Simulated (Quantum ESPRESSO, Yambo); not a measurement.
CaS (Oldhamite), treated twice.

The database entry behind the starting cell differs from later determinations by our own check (0.1 to 0.3 % short, probably kX units), so it need not match the best structure at ambient conditions.

The structure is cubic, space group Fm-3m (No. 225). The conventional cell has a = 5.686 Å, b = 5.686 Å, c = 5.686 Å, α = 90.00°, β = 90.00°, γ = 90.00°. Ca has 6 S at 2.84 Å nearest. Nearest to S lie 6 Ca at 2.84 Å. Farther neighbours and most contacts between anions are not listed.

```cif
data_structure
_symmetry_space_group_name_H-M 'P 1'
_symmetry_Int_Tables_number 1
_cell_length_a 4.0206
_cell_length_b 4.0206
_cell_length_c 4.0206
_cell_angle_alpha 60.000
_cell_angle_beta 60.000
_cell_angle_gamma 60.000
_cell_volume 45.96
loop_
_atom_site_label
_atom_site_type_symbol
_atom_site_fract_x
_atom_site_fract_y
_atom_site_fract_z
_atom_site_occupancy
Ca1 Ca 0.00000 0.00000 0.00000 1
S2 S 0.50000 0.50000 0.50000 1
```

The cell and positions come from the Crystallography Open Database and are kept as given unless a step says otherwise.

The first (Yambo, G0W0 on PBE, norm-conserving files, 4×4×4 mesh, 229 bands, screening to 231.3 eV, Godby-Needs plasmon pole) moved the gap on the mesh from 2.35 eV to 4.30 eV.

Q: What gap does the second give (Yambo, one-shot COHSEX on PBE, norm-conserving files, 4×4×4 mesh, 229 bands, screening to 231.3 eV, static)?

5.45 eV, that is +1.16 eV from the first. The static limit lacks the factor Z and usually overshoots.

In the one-shot COHSEX run levels were corrected at 2 k points alone, so a gap called «on the mesh» is the least over those, and an edge elsewhere would be missed.

The 4×4×4 mesh is coarse for this cell, which bears on the long-range parts of exchange and screening.

Wall times in the study that this comes from, which may hold more runs than are used here (PBE, CaS, 2 atoms, cutoff 56 Ry), all on 4 MPI ranks of Intel Xeon Platinum 8259CL at 2.50GHz (Skylake/Cascade Lake), shared host:

| program | run | k-mesh | bands | wall time |
| --- | --- | --- | --- | --- |
| Quantum ESPRESSO's pw.x | SCF | 6×6×6 | – | 5.8 s |
| Quantum ESPRESSO's pw.x | states at fixed density | 4×4×4 | 550 | 58 s |

Each time is that of one step. Some steps read the files of earlier runs, which need not all be listed here.

[Paths, hosts, dates, memory and timing lines, banners, echoed tables and standing remarks are left out of the program output.]

[Logs are printed without paths, hosts, clocks, repeated set-up lines and the standing remarks that a program may print on its own settings, such as how far it seeks lower states.]

[Runs of the session that timed out or met a known fault of the program may be left out.]

[Hosts, paths, dates, database ids (printed as entryN), source tags and the programs' standing remarks are cut or masked in the printed files.]

[This study's Quantum ESPRESSO runs used version 7.5.]
